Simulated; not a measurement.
**Moving the knobs of a GW run on Ta3N5 (Cmcm)**

Aim: change settings of a G0W0 run on Ta3N5 (Cmcm) and see what moves.

Main program and level: unnamed code; G0W0 on LDA, plane waves, PAW; PAW set soft_1.

## 1. Starting point

The structure is orthorhombic, space group Cmcm (No. 63). The conventional cell has a = 3.886 Å, b = 10.212 Å, c = 10.262 Å, α = 90.00°, β = 90.00°, γ = 90.00°. Nearest to Ta lie 6 N at 2.04 to 2.14 Å. Nearest to Ta lie 6 N at 1.96 to 2.24 Å. Nearest to N lie 4 Ta at 2.06 to 2.22 Å. Nearest to N lie 3 Ta at 1.96 to 2.04 Å. N has 4 Ta at 2.03 to 2.24 Å nearest. Farther neighbours and most contacts between anions are not listed.

Structure file:

```
Ta N
1.0
     1.94310   -5.10590    0.00000
     1.94310    5.10590    0.00000
     0.00000    0.00000   10.26240
Ta N
6 10
Direct
  0.80290 0.19710 0.25000
  0.19710 0.80290 0.75000
  0.86545 0.13455 0.55906
  0.13455 0.86545 0.05906
  0.13455 0.86545 0.44094
  0.86545 0.13455 0.94094
  0.23678 0.76322 0.25000
  0.76322 0.23678 0.75000
  0.95299 0.04701 0.11949
  0.04701 0.95299 0.61949
  0.04701 0.95299 0.88051
  0.95299 0.04701 0.38051
  0.69138 0.30862 0.07378
  0.30862 0.69138 0.57378
  0.30862 0.69138 0.92622
  0.69138 0.30862 0.42622
```

The cell and positions come from the Crystallography Open Database and are kept as given unless a step says otherwise. Spin-orbit coupling is left out unless a step names it.

## 2. The base run: 4×4×2 mesh, 163 empty bands, screening to 50 eV, PAW set soft_1 files

Now the one-shot GW correction: screening in the RPA, then the self-energy of the levels asked for. This step takes PAW set soft_1 files.

Contents of input.yaml:

```yaml
crystal:
  lattice:
    - [1.9431, -5.1059, 0.0]
    - [1.9431, 5.1059, 0.0]
    - [0.0, 0.0, 10.2624]
  atoms:
    - { symbol: Ta, position: [0.8029, 0.1971, 0.25] }
    - { symbol: Ta, position: [0.1971, 0.8029, 0.75] }
    - { symbol: Ta, position: [0.86545, 0.13455, 0.55906] }
    - { symbol: Ta, position: [0.13455, 0.86545, 0.05906] }
    - { symbol: Ta, position: [0.13455, 0.86545, 0.44094] }
    - { symbol: Ta, position: [0.86545, 0.13455, 0.94094] }
    - { symbol: "N", position: [0.23678, 0.76322, 0.25] }
    - { symbol: "N", position: [0.76322, 0.23678, 0.75] }
    - { symbol: "N", position: [0.95299, 0.04701, 0.11949] }
    - { symbol: "N", position: [0.04701, 0.95299, 0.61949] }
    - { symbol: "N", position: [0.04701, 0.95299, 0.88051] }
    - { symbol: "N", position: [0.95299, 0.04701, 0.38051] }
    - { symbol: "N", position: [0.69138, 0.30862, 0.07378] }
    - { symbol: "N", position: [0.30862, 0.69138, 0.57378] }
    - { symbol: "N", position: [0.30862, 0.69138, 0.92622] }
    - { symbol: "N", position: [0.69138, 0.30862, 0.42622] }
kpoints:
  mp_grid: { grid: [4, 4, 2] }
hamiltonian:
  xc: lda
  pseudopotentials: { kind: paw, paw: { folder: soft_1 }, xc_functional: pbe }
scf:
  occupations: { method: fixed }
gw:
  n_empty_bands: 163
  ecut_chi: 50
  qp_bands: [v4, c4]
  qp_kpoints: band_edges
  screening: { model: contour_deformation }
```

The run is started by

```sh
$ dft run input.yaml --threads 2 --pin off --max-ram 92160MiB --backend cuda --events-out ev --progress --plain --runs-dir out --devices 1 --max-vram 13GiB
```

Numbers of over 12 decimals in the logs are rounded to 6 here.

The program printed:

```text
GPUs: using 1 of 1 available (devices: 1).
Engine: dft, x86_64-unknown-linux-gnu
Pseudopotentials: kind: paw
Pseudopotential: Ta, paw, valence charge 13, recommended cutoff 420 eV (normal), soft_1/Ta.paw
Pseudopotential: N, paw, valence charge 5, recommended cutoff 420 eV (normal), soft_1/N.paw
Functional definition: SPW92
  exchange = slater_x
  correlation = pw_c
device memory: the entry about to start is reckoned to put 3.2 GiB on a device that reports 49.3 GiB free (of which the cap on the GPU budget leaves the run 13.0 GiB)
GPU FFT provider: cuFFT
GPU libraries: cuBLAS 13.8.2, cuFFT 12.4.0, cuSOLVER 12.3.4
Crystal: 16 atoms, lattice volume = 203.632 Å³
Basis set: ecut = 420 eV, 3985 PW (Γ)
Bands: 80, of which v1, the nominal top of the filled ones, is band 64 counted from 1 (63 counted from 0)
Symmetry: 8 space group operations
Space group: Cmcm (ITA 63), of the structure as read, at distance tolerance 5.9e-5 Å
k-points: 14 of 32
Non-local potential: Ta, projectors of the file, l = 0: 3, l = 1: 2, l = 2: 2, l = 3: 1
Non-local potential: N, projectors of the file, l = 0: 2, l = 1: 2, l = 2: 1
PAW form: soft (Blöchl's): semilocal exchange-correlation on the pseudo side does not see the compensation charge
PAW frozen core: Ta, regenerated for the run's functional, and the local potential with it (the file was generated under x = pbe(κ = 0.804, μ = 0.219515), c = pbe(β = 0.066725))
PAW frozen core: N, regenerated for the run's functional, and the local potential with it (the file was generated under x = pbe(κ = 0.804, μ = 0.219515), c = pbe(β = 0.066725))
PAW one-centre angular grid: Ta, 590 points (default); XC on 64 Gauss nodes
PAW one-centre angular grid: N, 110 points (default); XC on 64 Gauss nodes
Initial density: superposition of atomic densities (chi_scale 0.1, normalization cell, long waves kept (reshape's long-wave potential 0.01 eV rms))
Initial wavefunctions: pseudopotential atomic-orbital guess
GPU buffer pool allocated for 115200 grid points (all kernels)
GPU transforms: local potential and band sums: pruned to the plane-wave sphere, on 40×40×72
Functional: x = slater, c = lda
SCF iter   1: F=—  HF=-61864.970500 eV  |F-HF|=—  |Δ(HF+E_count)|=         —  Δρ=1.10e-1  dr2=2.80e1  ethr=3.10e-3  ⟨swp⟩=4.5  Hψ=3833  notcnv=0  defer=190
preconditioner: auto → Resta (q_TF=auto, 2.525 Å⁻¹)  ε∞=6.3  [insulator: Δε(μ)=2.655 eV  Ē_g=10.129 eV  n_scr=56 (ndim 8)  ℏωp=23.3 eV  f_vac=0.013  ε∞_Penn≈6.3]
SCF iter   2: F=—  HF=-61858.267622 eV  |F-HF|=—  |Δ(HF+E_count)|=    6.70e0  Δρ=4.41e-2  dr2=2.58e0  ethr=3.10e-3  ⟨swp⟩=2.8  Hψ=2006  notcnv=0  defer=183
SCF iter   3: F=—  HF=-61857.720284 eV  |F-HF|=—  |Δ(HF+E_count)|=   5.47e-1  Δρ=2.26e-2  dr2=9.08e-1  ethr=2.01e-3  ⟨swp⟩=2.0  Hψ=1340  notcnv=0  defer=195
[...]
E_paw        = -49534.980711  (= ΣΔE_a)
  E_vpaw       = -857.478623  (= ΣTr[D̂ρ^β])
  E_aug_tail   = 0.009281  (compensation charges beyond the density's cutoff)
  E_ewald      = -9103.438537
  E_core_change = 2.354423  (= ΣΔE_core)
  E_smearing   = -0.000000  (= −TS)
  E_closure    = -0.000000  (closes the sum)
  Σ components = -61857.427208   (vs F -61857.427208, Δ=0.00e0)
--- Band table (eV; the first three rows and the last of 14) ---
  k-point 0: bands = [... 60 lower, 10.7078, 11.0238, 11.2545, 11.5047, 12.9008, 13.2184, 13.6041, 13.9085, ... 12 higher]
  k-point 1: bands = [... 60 lower, 10.8162, 10.8162, 10.9880, 10.9880, 13.0907, 13.0907, 13.9806, 13.9806, ... 12 higher]
  k-point 2: bands = [... 60 lower, 10.6254, 10.7514, 10.9152, 11.4205, 13.4283, 14.0203, 14.1446, 14.3602, ... 12 higher]
  k-point 13: bands = [... 60 lower, 10.3415, 10.3415, 10.9425, 10.9425, 13.0375, 13.0375, 14.1739, 14.1739, ... 12 higher]
--- G₀W₀: contour deformation, 7 samples at zero and on the imaginary axis and 1 off it, 32 q-points, 163 empty bands' worth ---
  eigenvalues of the whole cell's RPA ε∞ on this k-mesh (on a slab, of 1 + 4πα/V) = 11.0758, 11.0868, 14.2137; static W/v taken at q = 0 is 0.080481
  bands read: the sum over 227 bands ends inside a degenerate multiplet in 7 slots, whose members it reads at an even weight; the widest, k=1: bands 227 to 228 (counted from 1) at 1/2 each
  gw.qp_kpoints: band_edges: 13 of 14 stored k-points solved, in 1 pass; an edge of the gap read off the rows below is read off those points alone
    valence top: of the k-points left out ik 7 came nearest to being solved in a further pass, in band 64 (counted from 1, as in the quasiparticle table): it holds the edge there only if its correction is more favourable than any solved in that band by at least 0.859 eV; those differ by 0.135 eV
    conduction bottom: of the k-points left out ik 7 came nearest to being solved in a further pass, in band 66 (counted from 1, as in the quasiparticle table): it holds the edge there only if its correction is more favourable than any solved in that band by at least 1.103 eV; those differ by 0.100 eV
    ik  band        ε_KS         Σx   Σc(E_QP)       V_xc       Z   E_QP_lin       E_QP  E_QP is
     0    61     10.7078   -21.2017     3.3940   -18.3672  0.7525    11.2624    11.2673  root
     0    62     11.0238   -21.5509     3.4415   -18.7081  0.7530    11.6169    11.6225  root
     0    63     11.2545   -22.4630     3.5617   -19.5998  0.7598    11.9463    11.9531  root
     0    64     11.5047   -21.3368     3.0591   -18.9846  0.7597    12.2051    12.2116  root
     0    65     12.9008   -13.2976    -4.2529   -18.7893  0.7819    14.1900    14.1395  root
     0    66     13.2184   -13.7802    -4.1102   -19.1456  0.7782    14.5287    14.4736  root
     0    67     13.6041   -13.5220    -4.1920   -18.9585  0.7780    14.9026    14.8487  root
     0    68     13.9085   -13.1560    -4.7949   -19.2155  0.7699    15.2378    15.1731  root
[...]
13    65     13.0375   -13.5669    -4.0815   -18.8760  0.7789    14.3140    14.2650  root
    13    66     13.0375   -13.5669    -4.0815   -18.8760  0.7789    14.3140    14.2650  root
    13    67     14.1739   -13.2006    -4.1167   -18.5400  0.7743    15.4480    15.3965  root
    13    68     14.1739   -13.2006    -4.1167   -18.5400  0.7743    15.4480    15.3965  root
[key lines of the parts left out:]
SCF converged after 11 iterations
Free energy (F): -61857.427208 eV
Fermi energy:    11.504656 eV
```

Run time: 19 s. Hardware: 1 × NVIDIA H100 80GB HBM3 (shared by 6 runs) with 2 threads of AMD EPYC 7R13 (Zen 3), shared host; peak memory 1.4 GiB.

Reading the cycles: dr2 is the Hartree energy of the density residual (eV), the measure of convergence; HF is the Harris–Foulkes estimate of the energy, which meets the free energy F at convergence.

Numbers from this step:

```yaml
bands_summed: 227
rpa_eps_infinity_on_this_mesh_eigenvalues: 11.08, 11.09, 14.21
plane_waves_in_the_screening_matrix: 165
q_points_in_the_mesh: 32
g0w0_gap_on_the_mesh: 1.657 eV
k_of_the_valence_top: 0, 0, 0
k_of_the_conduction_bottom: -0.5, -0.5, 0
starting_gap_on_the_mesh: 1.155 eV
z_at_the_valence_top: 0.7597
z_at_the_conduction_bottom: 0.7848
least_direct_g0w0_gap_on_the_computed_points: 1.898 eV
```

The gap on the mesh goes from 1.16 eV to 1.66 eV, a correction of +0.50 eV. Between the two edge states, bare exchange in place of the xc potential would open the gap by 7.80 eV, and correlation takes back 7.30 eV.

## 3. Variant: fewer bands

Edit input.yaml of step 2 so:

```diff
@@ -30,4 +30,4 @@
 gw:
-  n_empty_bands: 163
-  ecut_chi: 50
+  n_empty_bands: 154
+  ecut_chi: 60
   qp_bands: [v4, c4]
```

The program printed:

```text
GPUs: using 1 of 1 available (devices: 1).
[...]
GPU FFT provider: cuFFT
GPU libraries: cuBLAS 13.8.2, cuFFT 12.4.0, cuSOLVER 12.3.4
Crystal: 16 atoms, lattice volume = 203.632 Å³
Basis set: ecut = 420 eV, 3985 PW (Γ)
Bands: 80, of which v1, the nominal top of the filled ones, is band 64 counted from 1 (63 counted from 0)
[... 1 set-up line as in the run before ...]
[...]
k-points: 14 of 32
[...]
GPU buffer pool allocated for 115200 grid points (all kernels)
[...]
SCF iter   1: F=—  HF=-61864.970500 eV  |F-HF|=—  |Δ(HF+E_count)|=         —  Δρ=1.10e-1  dr2=2.80e1  ethr=3.10e-3  ⟨swp⟩=4.5  Hψ=3833  notcnv=0  defer=190
[...]
SCF iter  11: F=-61857.427208 eV  HF=-61857.427208 eV  |F-HF|=3.93e-8  |Δ(HF+E_count)|=   1.76e-7  Δρ=5.87e-6  dr2=8.34e-8  ethr=7.81e-11  ⟨swp⟩=11.8  Hψ=4074  notcnv=0
SCF 1 converged in 11 iterations: F = -61857.427208 eV  dr2 = 8.34e-8
[...]
NSCF: frozen V_eff on 14 k-points
[...]
G₀W₀ screening: q 1/14
[... further progress lines ...]
[...]
SCF converged after 11 iterations
Free energy (F): -61857.427208 eV
[...]
Internal energy: -61857.427208 eV  (E = F + TS)
E sigma→0 (E₀):  -61857.427208 eV
Fermi energy:    11.504656 eV
[...]
--- Band table (eV; the first three rows and the last of 14) ---
  k-point 0: bands = [... 60 lower, 10.7078, 11.0238, 11.2545, 11.5047, 12.9008, 13.2184, 13.6041, 13.9085, ... 12 higher]
  k-point 1: bands = [... 60 lower, 10.8162, 10.8162, 10.9880, 10.9880, 13.0907, 13.0907, 13.9806, 13.9806, ... 12 higher]
  k-point 2: bands = [... 60 lower, 10.6254, 10.7514, 10.9152, 11.4205, 13.4283, 14.0203, 14.1446, 14.3602, ... 12 higher]
  k-point 13: bands = [... 60 lower, 10.3415, 10.3415, 10.9425, 10.9425, 13.0375, 13.0375, 14.1739, 14.1739, ... 12 higher]
[...]
`?` marks the rows in doubt; gw_qp.tsv's column doubts and the gw_qp event give each row's grounds
[...]
0    61     10.7078   -21.2017     3.3983   -18.3672  0.7504    11.2667    11.2717  root
     0    62     11.0238   -21.5509     3.4537   -18.7081  0.7507    11.6289    11.6348  root
     0    63     11.2545   -22.4630     3.5714   -19.5998  0.7577    11.9559    11.9628  root
     0    64     11.5047   -21.3368     3.0668   -18.9846  0.7572    12.2127    12.2193  root
     0    65     12.9008   -13.2976    -4.2199   -18.7893  0.7807    14.2315    14.1726  root
     0    66     13.2184   -13.7802    -4.0801   -19.1456  0.7768    14.5679    14.5036  root
     0    67     13.6041   -13.5220    -4.1639   -18.9585  0.7767    14.9383    14.8768  root
     0    68     13.9085   -13.1560    -4.7663   -19.2155  0.7684    15.2763    15.2016  root
[...]
4    67     14.1035   -13.7197    -4.5417   -19.5992  0.7741    15.5404    15.4413  root ?
[...]
13    65     13.0375   -13.5669    -4.0502   -18.8760  0.7775    14.3526    14.2964  root
    13    66     13.0375   -13.5669    -4.0502   -18.8760  0.7775    14.3526    14.2964  root
    13    67     14.1739   -13.2006    -4.0875   -18.5400  0.7727    15.4838    15.4257  root
    13    68     14.1739   -13.2006    -4.0875   -18.5400  0.7727    15.4838    15.4257  root
```

The job ended after 23 s (1 × NVIDIA H100 80GB HBM3 (shared by 6 runs) with 2 threads; peak memory 1.4 GiB).

Against the base:

| setting | base | variant |
| --- | --- | --- |
| empty bands | 163 | 154 |
| screening cutoff (eV) | 50 | 60 |

| quantity | variant | base |
| --- | --- | --- |
| starting gap on the mesh | 1.155 | 1.155 |
| G0W0 gap on the mesh | 1.685 | 1.657 |
| least direct G0W0 gap on the computed points | 1.925 | 1.898 |
| Z at the valence top | 0.757 | 0.760 |
| Z at the conduction bottom | 0.784 | 0.785 |

## 4. Variant: no symmetry

Edit input.yaml of step 3 so:

```diff
@@ -22,2 +22,3 @@
     - { symbol: "N", position: [0.69138, 0.30862, 0.42622] }
+  symmetry: { detect: false }
 kpoints:
@@ -30,3 +31,3 @@
 gw:
-  n_empty_bands: 154
+  n_empty_bands: 214
   ecut_chi: 60
```

The program printed:

```text
GPUs: using 1 of 1 available (devices: 1).
[...]
GPU FFT provider: cuFFT
GPU libraries: cuBLAS 13.8.2, cuFFT 12.4.0, cuSOLVER 12.3.4
Crystal: 16 atoms, lattice volume = 203.632 Å³
Basis set: ecut = 420 eV, 3985 PW (Γ)
Bands: 80, of which v1, the nominal top of the filled ones, is band 64 counted from 1 (63 counted from 0)
Symmetry: 1 space group operations
k-points: 20 of 32 (time reversal used)
[...]
GPU buffer pool allocated for 115200 grid points (all kernels)
[...]
SCF iter   1: F=—  HF=-61864.970589 eV  |F-HF|=—  |Δ(HF+E_count)|=         —  Δρ=1.10e-1  dr2=2.80e1  ethr=3.10e-3  ⟨swp⟩=4.7  Hψ=5503  notcnv=0  defer=273
[...]
SCF iter  11: F=-61857.427208 eV  HF=-61857.427208 eV  |F-HF|=3.99e-8  |Δ(HF+E_count)|=   1.76e-7  Δρ=5.86e-6  dr2=8.32e-8  ethr=7.81e-11  ⟨swp⟩=11.8  Hψ=5862  notcnv=0
SCF 1 converged in 11 iterations: F = -61857.427208 eV  dr2 = 8.32e-8
[...]
G₀W₀ screening: q 1/20
[... further progress lines ...]
[...]
SCF converged after 11 iterations
Free energy (F): -61857.427208 eV
[...]
Internal energy: -61857.427208 eV  (E = F + TS)
E sigma→0 (E₀):  -61857.427208 eV
Fermi energy:    11.504656 eV
[...]
--- Band table (eV; the first three rows and the last of 20) ---
  k-point 0: bands = [... 60 lower, 10.7078, 11.0238, 11.2545, 11.5047, 12.9008, 13.2184, 13.6041, 13.9085, ... 12 higher]
  k-point 1: bands = [... 60 lower, 10.8162, 10.8162, 10.9880, 10.9880, 13.0907, 13.0907, 13.9806, 13.9806, ... 12 higher]
  k-point 2: bands = [... 60 lower, 10.6254, 10.7514, 10.9152, 11.4205, 13.4283, 14.0203, 14.1446, 14.3602, ... 12 higher]
  k-point 19: bands = [... 60 lower, 10.3415, 10.3415, 10.9425, 10.9425, 13.0375, 13.0375, 14.1739, 14.1739, ... 12 higher]
[...]
0    61     10.7078   -21.2017     3.2806   -18.3672  0.7500    11.1508    11.1540  root
     0    62     11.0238   -21.5509     3.3381   -18.7081  0.7504    11.5152    11.5191  root
     0    63     11.2545   -22.4630     3.4390   -19.5998  0.7572    11.8258    11.8305  root
     0    64     11.5047   -21.3368     2.9452   -18.9846  0.7568    12.0931    12.0977  root
     0    65     12.9008   -13.2976    -4.3575   -18.7893  0.7799    14.0700    14.0350  root
     0    66     13.2184   -13.7802    -4.2134   -19.1456  0.7761    14.4082    14.3703  root
     0    67     13.6041   -13.5220    -4.2989   -18.9585  0.7760    14.7790    14.7418  root
     0    68     13.9085   -13.1560    -4.8945   -19.2155  0.7678    15.1189    15.0735  root
[...]
19    65     13.0375   -13.5669    -4.1853   -18.8760  0.7768    14.1958    14.1613  root
    19    66     13.0375   -13.5669    -4.1853   -18.8760  0.7768    14.1958    14.1613  root
    19    67     14.1739   -13.2006    -4.2170   -18.5400  0.7721    15.3335    15.2963  root
    19    68     14.1739   -13.2006    -4.2170   -18.5400  0.7721    15.3335    15.2963  root
```

Wall time 38 s (1 × NVIDIA H100 80GB HBM3 (shared by 6 runs) with 2 threads); peak memory 1.7 GiB.

The G0W0 gap on the mesh is 1.668 eV.

Against the base:

| setting | base | variant |
| --- | --- | --- |
| empty bands | 163 | 214 |
| screening cutoff (eV) | 50 | 60 |
| symmetry detection | - | false |

| quantity | variant | base |
| --- | --- | --- |
| starting gap on the mesh | 1.155 | 1.155 |
| G0W0 gap on the mesh | 1.668 | 1.657 |
| least direct G0W0 gap on the computed points | 1.907 | 1.898 |
| Z at the valence top | 0.757 | 0.760 |
| Z at the conduction bottom | 0.783 | 0.785 |

## 5. Results

```json
{
  "base": "1.66 eV, 19 s",
  "fewer bands": "1.68 eV, 23 s",
  "no symmetry": "1.67 eV, 38 s"
}
```

**Reading.** Fewer bands: the gap moves by +0.03 eV; such settings are too crude to quote. The variant differs from the base in empty bands and screening cutoff together, so the change can't be laid to one of them. No symmetry: the gap moves by +0.01 eV. The variant differs from the base in empty bands, screening cutoff and symmetry detection together, so the change can't be laid to one of them. Symmetry itself changes the cost, not the physics. All runs here use a coarse mesh and modest cutoffs; they test settings and are not final values. The many-body steps are scalar-relativistic: spin-orbit coupling is not in them.

[Paths, hosts, dates, memory and timing lines, banners, echoed tables and standing remarks are left out of the program output.]

[Logs are printed without paths, hosts, clocks, repeated set-up lines and the standing remarks that a program may print on its own settings, such as how far it seeks lower states.]

[Runs of the session that timed out or met a known fault of the program may be left out.]

[Cells called generated may have been cut or substituted from an entry of the Crystallography Open Database or the Materials Project.]

[Hosts, paths, dates, database ids (printed as entryN), source tags and the programs' standing remarks are cut or masked in the printed files.]
